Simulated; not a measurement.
## Collinear magnetic orders of FeCo (Wairauite)

Aim: find out whether FeCo (Wairauite) carries moments, and which collinear order costs least.

Main program and level: unnamed code; PBEsol; plane-wave spin-polarised DFT, collinear, default PAW files, self-consistent single point.

**1. Starting point**

Symmetry: Pm-3m, No. 221, cubic system. Conventional cell: a = 2.857 Å, b = 2.857 Å, c = 2.857 Å, α = 90.00°, β = 90.00°, γ = 90.00°. Fe has 8 Co at 2.47 Å nearest. Nearest to Co lie 8 Fe at 2.47 Å. Farther neighbours are not listed.

**2. Order 1, typed as ferro ++**

A self-consistent run from these starting moments shows which magnetic state they lead to.

All moments start parallel, the simplest order.

input.yaml

```yaml
crystal:
  lattice:
    - [2.857, 0.0, 0.0]
    - [0.0, 2.857, 0.0]
    - [0.0, 0.0, 2.857]
  atoms:
    - { symbol: Fe, position: [0.5, 0.5, 0.5], spin: 2.8 }
    - { symbol: Co, position: [0.0, 0.0, 0.0], spin: 2.0 }
magnetization:
  spin_polarized: true
kpoints:
  mp_grid: { grid: [14, 14, 14] }
hamiltonian:
  xc: pbesol
scf:
  occupations: { method: fermi_dirac, width: 0.1 }
  lower_state_search: "off"
checkpoint:
  write: ground.run
  compress: false
  write_wavefunctions: false
  write_every: 100000
```

Command:

```
dft run input.yaml --threads 4 --pin off --max-ram 8192MiB --backend cpu --events-out ev --progress --plain --runs-dir out
```

Numbers of over 12 decimals in the logs are rounded to 6 here.

The program printed:

```text
Engine: dft, aarch64-unknown-linux-gnu
Pseudopotentials: kind: paw
Pseudopotential: Fe, paw, valence charge 16, recommended cutoff 420 eV (normal), Fe.paw
Pseudopotential: Co, paw, valence charge 17, recommended cutoff 420 eV (normal), Co.paw
Functional definition: PBEsol
  exchange = pbesol_x
  correlation = pbesol_c
Crystal: 2 atoms, lattice volume = 23.320 Å³
Basis set: ecut = 420 eV, 461 PW (Γ)
Bands: 23, of which v1, the nominal top of the filled ones, is band 17 counted from 1 (16 counted from 0)
Symmetry: 48 space group operations
Space group: Pm-3m (ITA 221), of the structure as read, at distance tolerance 2.9e-5 Å
Magnetic group: BNS 221.92 (UNI 1594), of the structure as read, at distance tolerance 2.9e-5 Å
k-points: 120 of 2744
Non-local potential: Fe, projectors of the file, l = 0: 3, l = 1: 2, l = 2: 3, l = 3: 1
Non-local potential: Co, projectors of the file, l = 0: 3, l = 1: 2, l = 2: 3, l = 3: 1
PAW form: soft (Blöchl's): semilocal exchange-correlation on the pseudo side does not see the compensation charge
PAW frozen core: Fe, regenerated for the run's functional, and the local potential with it (the file was generated under x = pbe(κ = 0.804, μ = 0.219515), c = pbe(β = 0.066725))
PAW frozen core: Co, regenerated for the run's functional, and the local potential with it (the file was generated under x = pbe(κ = 0.804, μ = 0.219515), c = pbe(β = 0.066725))
PAW one-centre angular grid: Fe, 590 points (default); XC on 64 Gauss nodes
PAW one-centre angular grid: Co, 590 points (default); XC on 64 Gauss nodes
Initial density: superposition of atomic densities (chi_scale 0.1, normalization cell)
Starting moments: Σ|m| = 4.8 μB on 2 of 2 sites
Initial wavefunctions: pseudopotential atomic-orbital guess
Functional: x = pbesol(κ = 0.804, μ = 0.123457), c = pbesol(β = 0.046)
SCF iter   1: F=—  HF=-9541.717926 eV  |F-HF|=—  |Δ(HF+E_count)|=         —  Δρ=7.18e-2 (↑2.49e-2 ↓7.18e-2)  dr2=1.43e0  dr2_m=2.11e-1  M=4.506 μB ∫|m|=4.544 μB  β_m=0.30  ethr=3.10e-3  ⟨swp⟩=4.5  Hψ=20057  notcnv=0
preconditioner: auto → none  [metal: Δε(μ)=0.008 eV  Ē_g=8.687 eV  σ=0.100 eV  W_gap=0.02  n_scr=6 (ndim 8)  ℏωp=31.7 eV  f_vac=0.000  D(μ)=1.54/eV (n_scr^D=18)  sad-step TF]
SCF iter   2: F=—  HF=-9541.802656 eV  |F-HF|=—  |Δ(HF+E_count)|=   8.47e-2  Δρ=7.84e-2 (↑2.35e-2 ↓7.84e-2)  dr2=1.49e0  dr2_m=2.38e-1  M=4.491 μB ∫|m|=4.573 μB  β_m=0.30  ethr=3.10e-3  ⟨swp⟩=2.0  Hψ=8664  notcnv=0  defer=34
SCF iter   3: F=—  HF=-9541.920696 eV  |F-HF|=—  |Δ(HF+E_count)|=   1.18e-1  Δρ=9.45e-2 (↑2.78e-2 ↓9.45e-2)  dr2=2.80e0  dr2_m=3.28e-1  M=4.486 μB ∫|m|=4.574 μB  β_m=0.30  ethr=3.10e-3  ⟨swp⟩=2.4  Hψ=8437  notcnv=0  defer=34
SCF iter   4: F=—  HF=-9541.823048 eV  |F-HF|=—  |Δ(HF+E_count)|=   9.76e-2  Δρ=2.37e-2 (↑1.41e-2 ↓2.37e-2)  dr2=7.53e-2  dr2_m=6.19e-2  M=4.507 μB ∫|m|=4.631 μB  β_m=0.30  ethr=3.10e-3  ⟨swp⟩=2.0  Hψ=8489  notcnv=0  defer=35
SCF iter   5: F=—  HF=-9541.854209 eV  |F-HF|=—  |Δ(HF+E_count)|=   3.12e-2  Δρ=3.47e-2 (↑1.91e-2 ↓3.47e-2)  dr2=3.23e-1  dr2_m=8.98e-2  M=4.489 μB ∫|m|=4.642 μB  β_m=0.30  ethr=2.28e-4  ⟨swp⟩=2.0  Hψ=8897  notcnv=0  defer=35
SCF iter   6: F=—  HF=-9541.850762 eV  |F-HF|=—  |Δ(HF+E_count)|=   3.45e-3  Δρ=1.24e-2 (↑1.18e-2 ↓1.24e-2)  dr2=5.80e-3  dr2_m=2.97e-2  M=4.503 μB ∫|m|=4.670 μB  β_m=1.00  ethr=2.28e-4  ⟨swp⟩=2.0  Hψ=6848  notcnv=0  defer=35
SCF iter   7: F=—  HF=-9541.857732 eV  |F-HF|=—  |Δ(HF+E_count)|=   6.97e-3  Δρ=3.81e-3 (↑3.81e-3 ↓3.03e-3)  dr2=2.65e-3  dr2_m=1.90e-3  M=4.501 μB ∫|m|=4.711 μB  β_m=1.00  ethr=1.76e-5  ⟨swp⟩=2.0  Hψ=9774  notcnv=0  defer=35
SCF iter   8: F=—  HF=-9541.859809 eV  |F-HF|=—  |Δ(HF+E_count)|=   2.08e-3  Δρ=4.19e-3 (↑2.90e-3 ↓4.19e-3)  dr2=3.33e-3  dr2_m=7.59e-4  M=4.505 μB ∫|m|=4.724 μB  β_m=0.30  ethr=8.03e-6  ⟨swp⟩=2.0  Hψ=10850  notcnv=0  defer=35
Mixer restart at iter 8: flushing history
spin-set hold released at iteration 8 (site moments contracting): the magnetisation degrees of freedom join the quasi-Newton model from the next iteration; the mixer history was flushed
SCF iter   9: F=—  HF=-9541.867158 eV  |F-HF|=—  |Δ(HF+E_count)|=   7.35e-3  Δρ=8.89e-3 (↑3.58e-3 ↓8.89e-3)  dr2=2.82e-2  dr2_m=2.06e-3  M=4.506 μB ∫|m|=4.731 μB  β_m=0.30  ethr=8.03e-6  ⟨swp⟩=2.1  Hψ=8142  notcnv=0  defer=35
SCF iter  10: F=—  HF=-9541.878872 eV  |F-HF|=—  |Δ(HF+E_count)|=   1.17e-2  Δρ=2.60e-2 (↑6.87e-3 ↓2.60e-2)  dr2=2.18e-1  dr2_m=2.03e-2  M=4.518 μB ∫|m|=4.734 μB  β_m=0.03  ethr=8.03e-6  ⟨swp⟩=2.0  Hψ=10949  notcnv=0  defer=35  recentre
SCF iter  11: F=—  HF=-9541.867666 eV  |F-HF|=—  |Δ(HF+E_count)|=   1.12e-2  Δρ=1.99e-3 (↑1.81e-3 ↓1.99e-3)  dr2=3.64e-4  dr2_m=3.48e-4  M=4.511 μB ∫|m|=4.735 μB  β_m=0.23  ethr=8.03e-6  ⟨swp⟩=2.7  Hψ=11039  notcnv=0  defer=35
SCF iter  12: F=—  HF=-9541.870863 eV  |F-HF|=—  |Δ(HF+E_count)|=   3.20e-3  Δρ=3.56e-3 (↑1.31e-3 ↓3.56e-3)  dr2=2.73e-3  dr2_m=8.02e-4  M=4.516 μB ∫|m|=4.741 μB  β_m=0.69  ethr=1.10e-6  ⟨swp⟩=2.0  Hψ=9718  notcnv=0  defer=35
SCF iter  13: F=—  HF=-9541.872383 eV  |F-HF|=—  |Δ(HF+E_count)|=   1.52e-3  Δρ=4.70e-4 (↑3.57e-4 ↓4.70e-4)  dr2=2.28e-5  dr2_m=2.69e-5  M=4.523 μB ∫|m|=4.756 μB  β_m=0.85  ethr=1.10e-6  ⟨swp⟩=2.0  Hψ=9492  notcnv=0  defer=35
SCF iter  14: F=—  HF=-9541.872401 eV  |F-HF|=—  |Δ(HF+E_count)|=   1.86e-5  Δρ=2.84e-4 (↑2.84e-4 ↓1.25e-4)  dr2=2.47e-5  dr2_m=1.79e-6  M=4.523 μB ∫|m|=4.757 μB  β_m=0.92  ethr=6.91e-8  ⟨swp⟩=2.6  Hψ=9336  notcnv=0  defer=35
SCF iter  15: F=—  HF=-9541.872426 eV  |F-HF|=—  |Δ(HF+E_count)|=   2.45e-5  Δρ=5.15e-4 (↑4.25e-4 ↓5.15e-4)  dr2=1.37e-4  dr2_m=2.67e-6  M=4.524 μB ∫|m|=4.758 μB  β_m=0.61  ethr=6.91e-8  ⟨swp⟩=2.0  Hψ=9778  notcnv=0  defer=35  recentre
SCF iter  16: F=—  HF=-9541.872398 eV  |F-HF|=—  |Δ(HF+E_count)|=   2.80e-5  Δρ=7.87e-5 (↑7.59e-6 ↓7.87e-5)  dr2=1.48e-6  dr2_m=2.83e-7  M=4.523 μB ∫|m|=4.758 μB  β_m=0.81  ethr=6.91e-8  ⟨swp⟩=2.0  Hψ=9546  notcnv=0  defer=35
SCF iter  17: F=—  HF=-9541.872398 eV  |F-HF|=—  |Δ(HF+E_count)|=   4.93e-8  Δρ=2.34e-5 (↑3.58e-6 ↓2.34e-5)  dr2=1.52e-7  dr2_m=2.14e-8  M=4.523 μB ∫|m|=4.758 μB  β_m=0.90  ethr=4.49e-9  ⟨swp⟩=1.0  Hψ=5517  notcnv=0  defer=35
SCF iter  18: F=-9541.872398 eV  HF=-9541.872398 eV  |F-HF|=1.66e-8  |Δ(HF+E_count)|=   6.27e-9  Δρ=7.53e-6 (↑1.96e-6 ↓7.53e-6)  dr2=1.78e-8  dr2_m=1.68e-9  M=4.523 μB ∫|m|=4.758 μB  ethr=3.03e-10  ⟨swp⟩=1.8  Hψ=7515  notcnv=0
SCF 1 converged in 18 iterations: F = -9541.872398 eV  dr2 = 1.78e-8
  greatest PAW one-centre occupation: 1.002 electrons in one spin orbital (limit 2), on the Fe atom at site 0 (counted from 0), in its partial waves of l = 1
SCF converged after 18 iterations
Magnetization: 4.5234 μB (18.7617 up, 14.2383 down)
Absolute magnetization: 4.7584 μB (∫|ρ↑−ρ↓|, with the PAW one-centre terms)
Spin contamination: 0.0752 ħ² per cell (⟨S²⟩ above its minimum at these occupations)
Per-site moments (μB) at R_I (Å): [(2.795081, 1.020622), (1.817025, 1.020622)]
Free energy (F): -9541.872398 eV
Harris-Foulkes:  -9541.872398 eV  (|F-HF|=1.66e-8)
Internal energy: -9541.826892 eV  (E = F + TS)
E sigma→0 (E₀):  -9541.849645 eV
Entropy (-TS):   -0.045505 eV (-22.753 meV/atom)
Fermi energy:    17.865613 eV
--- Per-component energies (eV) ---
  E_band       = -491.808031
  E_kinetic    = 800.026093
  E_local      = -5033.492242  (includes V_loc(G=0)·N_el)
  E_nonlocal   = 677.676154
  E_hartree    = 2101.622548
  E_xc         = -273.543258
  E_vxc        = -354.164614  (∫ρ·V_xc dr)
  E_paw        = -2818.255402  (= ΣΔE_a)
  E_vpaw       = -785.096742  (= ΣTr[D̂ρ^β])
  E_aug_tail   = 0.000743  (compensation charges beyond the density's cutoff)
  E_ewald      = -4996.229151
  E_core_change = 0.367621  (= ΣΔE_core)
  E_smearing   = -0.045505  (= −TS)
  E_closure    = -0.000000  (closes the sum)
  Σ components = -9541.872398   (vs F -9541.872398, Δ=0.00e0)
```

The job ended after 3 s (4 threads of Arm Neoverse V1, shared host; peak memory 0.38 GiB; 11 s of CPU time).

Site moment by atom:

```csv
atom,site moment (μB)
Fe1,2.80
Co2,1.82
```

The run ends ferromagnetic, with moments up to 2.80 μB.

**3. Start 2: ferri +−**

Opposed moments come next; the k mesh has the same density, so that energies compare.

input.yaml, the sections that differ from step 2:

```yaml
crystal:
  lattice:
    - [2.857, 0.0, 0.0]
    - [0.0, 2.857, 0.0]
    - [0.0, 0.0, 2.857]
  atoms:
    - { symbol: Fe, position: [0.5, 0.5, 0.5], spin: 2.8 }
    - { symbol: Co, position: [0.0, 0.0, 0.0], spin: -2.0 }
output:
  write_density: true
  write_potential: true
  elf: true
  volumetric_format: npy
# magnetization, kpoints, hamiltonian, scf, checkpoint: as in step 2
```

The program printed:

```text
[...]
Crystal: 2 atoms, lattice volume = 23.320 Å³
Basis set: ecut = 420 eV, 461 PW (Γ)
Bands: 23, of which v1, the nominal top of the filled ones, is band 17 counted from 1 (16 counted from 0)
Symmetry: 48 space group operations
[...]
k-points: 120 of 2744
[...]
Starting moments: Σ|m| = 4.8 μB on 2 of 2 sites
[...]
SCF iter   1: F=—  HF=-9540.929930 eV  |F-HF|=—  |Δ(HF+E_count)|=         —  Δρ=9.59e-2 (↑9.59e-2 ↓7.41e-2)  dr2=2.32e0  dr2_m=9.71e-1  M=1.500 μB ∫|m|=3.747 μB  β_m=0.30  ethr=3.10e-3  ⟨swp⟩=4.5  Hψ=20104  notcnv=0
[...]
SCF iter  16: F=—  HF=-9541.402037 eV  |F-HF|=—  |Δ(HF+E_count)|=   3.16e-3  Δρ=4.16e-2 (↑4.16e-2 ↓3.12e-2)  dr2=4.85e-2  dr2_m=2.58e-1  M=4.150 μB ∫|m|=4.234 μB  β_m=0.30  ethr=2.58e-5  ⟨swp⟩=2.3  Hψ=11730  notcnv=0  defer=35
[...]
spin-set hold released at iteration 16 (site moments' squared step at or under half its running peak, from the soft ceiling on): the magnetisation degrees of freedom join the quasi-Newton model from the next iteration; the mixer history was flushed
SCF iter  17: F=—  HF=-9541.621612 eV  |F-HF|=—  |Δ(HF+E_count)|=   2.20e-1  Δρ=9.11e-2 (↑2.31e-2 ↓9.11e-2)  dr2=1.24e0  dr2_m=6.12e-1  M=4.181 μB ∫|m|=4.292 μB  β_m=0.65  ethr=2.58e-5  ⟨swp⟩=2.0  Hψ=11105  notcnv=0  defer=34
[...]
SCF iter  28: F=-9541.872398 eV  HF=-9541.872398 eV  |F-HF|=1.38e-8  |Δ(HF+E_count)|=   1.05e-6  Δρ=6.85e-6 (↑6.85e-6 ↓5.37e-6)  dr2=1.50e-8  dr2_m=1.26e-9  M=4.523 μB ∫|m|=4.758 μB  ethr=3.03e-10  ⟨swp⟩=2.8  Hψ=16699  notcnv=0
SCF 1 converged in 28 iterations: F = -9541.872398 eV  dr2 = 1.50e-8
[...]
SCF converged after 28 iterations
Magnetization: 4.5234 μB (18.7617 up, 14.2383 down)
Absolute magnetization: 4.7584 μB (∫|ρ↑−ρ↓|, with the PAW one-centre terms)
[...]
Per-site moments (μB) at R_I (Å): [(2.795054, 1.020622), (1.817039, 1.020622)]
Free energy (F): -9541.872398 eV
[...]
Internal energy: -9541.826891 eV  (E = F + TS)
E sigma→0 (E₀):  -9541.849644 eV
Entropy (-TS):   -0.045506 eV (-22.753 meV/atom)
Fermi energy:    17.865534 eV
[...]
--- Band table (eV; the first three rows and the last of 240) ---
  k-point 0 ↑: bands = [... 13 lower, 14.8184, 15.9312, 15.9312, 17.0082, 17.0082, 17.0082, 26.6974, 26.6974, ... 2 higher]
  k-point 1 ↑: bands = [... 13 lower, 14.8447, 15.8894, 15.9478, 16.9286, 16.9286, 16.9799, 25.9357, 26.8864, ... 2 higher]
  k-point 2 ↑: bands = [... 13 lower, 14.9228, 15.7656, 15.9959, 16.7118, 16.7118, 16.8964, 24.3205, 27.4306, ... 2 higher]
  k-point 119 ↓: bands = [... 13 lower, 15.6771, 18.4591, 18.4591, 19.3969, 19.3969, 26.1891, 26.1891, 26.1891, ... 2 higher]
```

The job ended after 5.1 s (4 threads; peak memory 0.39 GiB; 19 s of CPU time).

Site moment by atom:

```csv
atom,site moment (μB)
Fe1,2.80
Co2,1.82
```

The run ends ferromagnetic, with moments up to 2.80 μB; some typed moments turned over.

Spin density in the ac plane at fractional y = 0.000, with atoms of Co within 0.2 Å of it.

Ten even steps from '0' (0.0 e/Å³) to '9' (8.1 e/Å³):
```
641000000000014
210000000000001
000000000000000
000000000000000
000000000000000
000000000000000
000000000000000
000000000000000
000000000000000
000000000000000
000000000000000
000000000000000
210000000000001
641000000000014
962000000000026
```
Columns run along a (2.9 Å), rows up along c (2.9 Å). Atoms in or near the plane, at fractional coordinates: Co at (0.00, 0.00).

Valence density in the ac plane at fractional y = 0.000, with atoms of Co within 0.2 Å of it. It is the smooth field of the valence electrons, not physical close to the nuclei.

Ten steps, logarithmic in the rise over the least value, from '0' (0 e/Å³) to '9' (57 e/Å³):
```
986410000001468
765310000001356
443100000000134
211000000000011
000000000000000
000000000000000
000000000000000
000000000000000
000000000000000
000000000000000
211000000000011
443100000000134
765310000001356
986410000001468
997420000002479
```
Columns run along a (2.9 Å), rows up along c (2.9 Å). Atoms in or near the plane, at fractional coordinates: Co at (0.00, 0.00).

ELF in the ac plane at fractional y = 0.000, with atoms of Co within 0.2 Å of it. It is the smooth field of the valence electrons, not physical close to the nuclei.

Ten even steps from '0' (0.12) to '9' (0.99):
```
997300022000379
874100122100147
331000222200013
000001222210000
000012222221000
001222222222210
222222222222222
222222222222222
001222222222210
000012222221000
000001222210000
331000222200013
874100122100147
997300022000379
998300022000389
```
Columns run along a (2.9 Å), rows up along c (2.9 Å). Atoms in or near the plane, at fractional coordinates: Co at (0.00, 0.00).

[end of part 1 of 2]

[Logs and program files are shortened in this print: banners, set-up blocks, solver, clock and traceback lines can be left out without a mark of their own.]

[Logs are printed without paths, hosts, clocks, repeated set-up lines and the standing remarks that a program may print on its own settings, such as how far it seeks lower states.]

[Hosts, paths, dates, database ids (printed as entryN), source tags and the programs' standing remarks are cut or masked in the printed files.]

[Where a cell is said to come from a database of computed structures, the database is the Materials Project.]
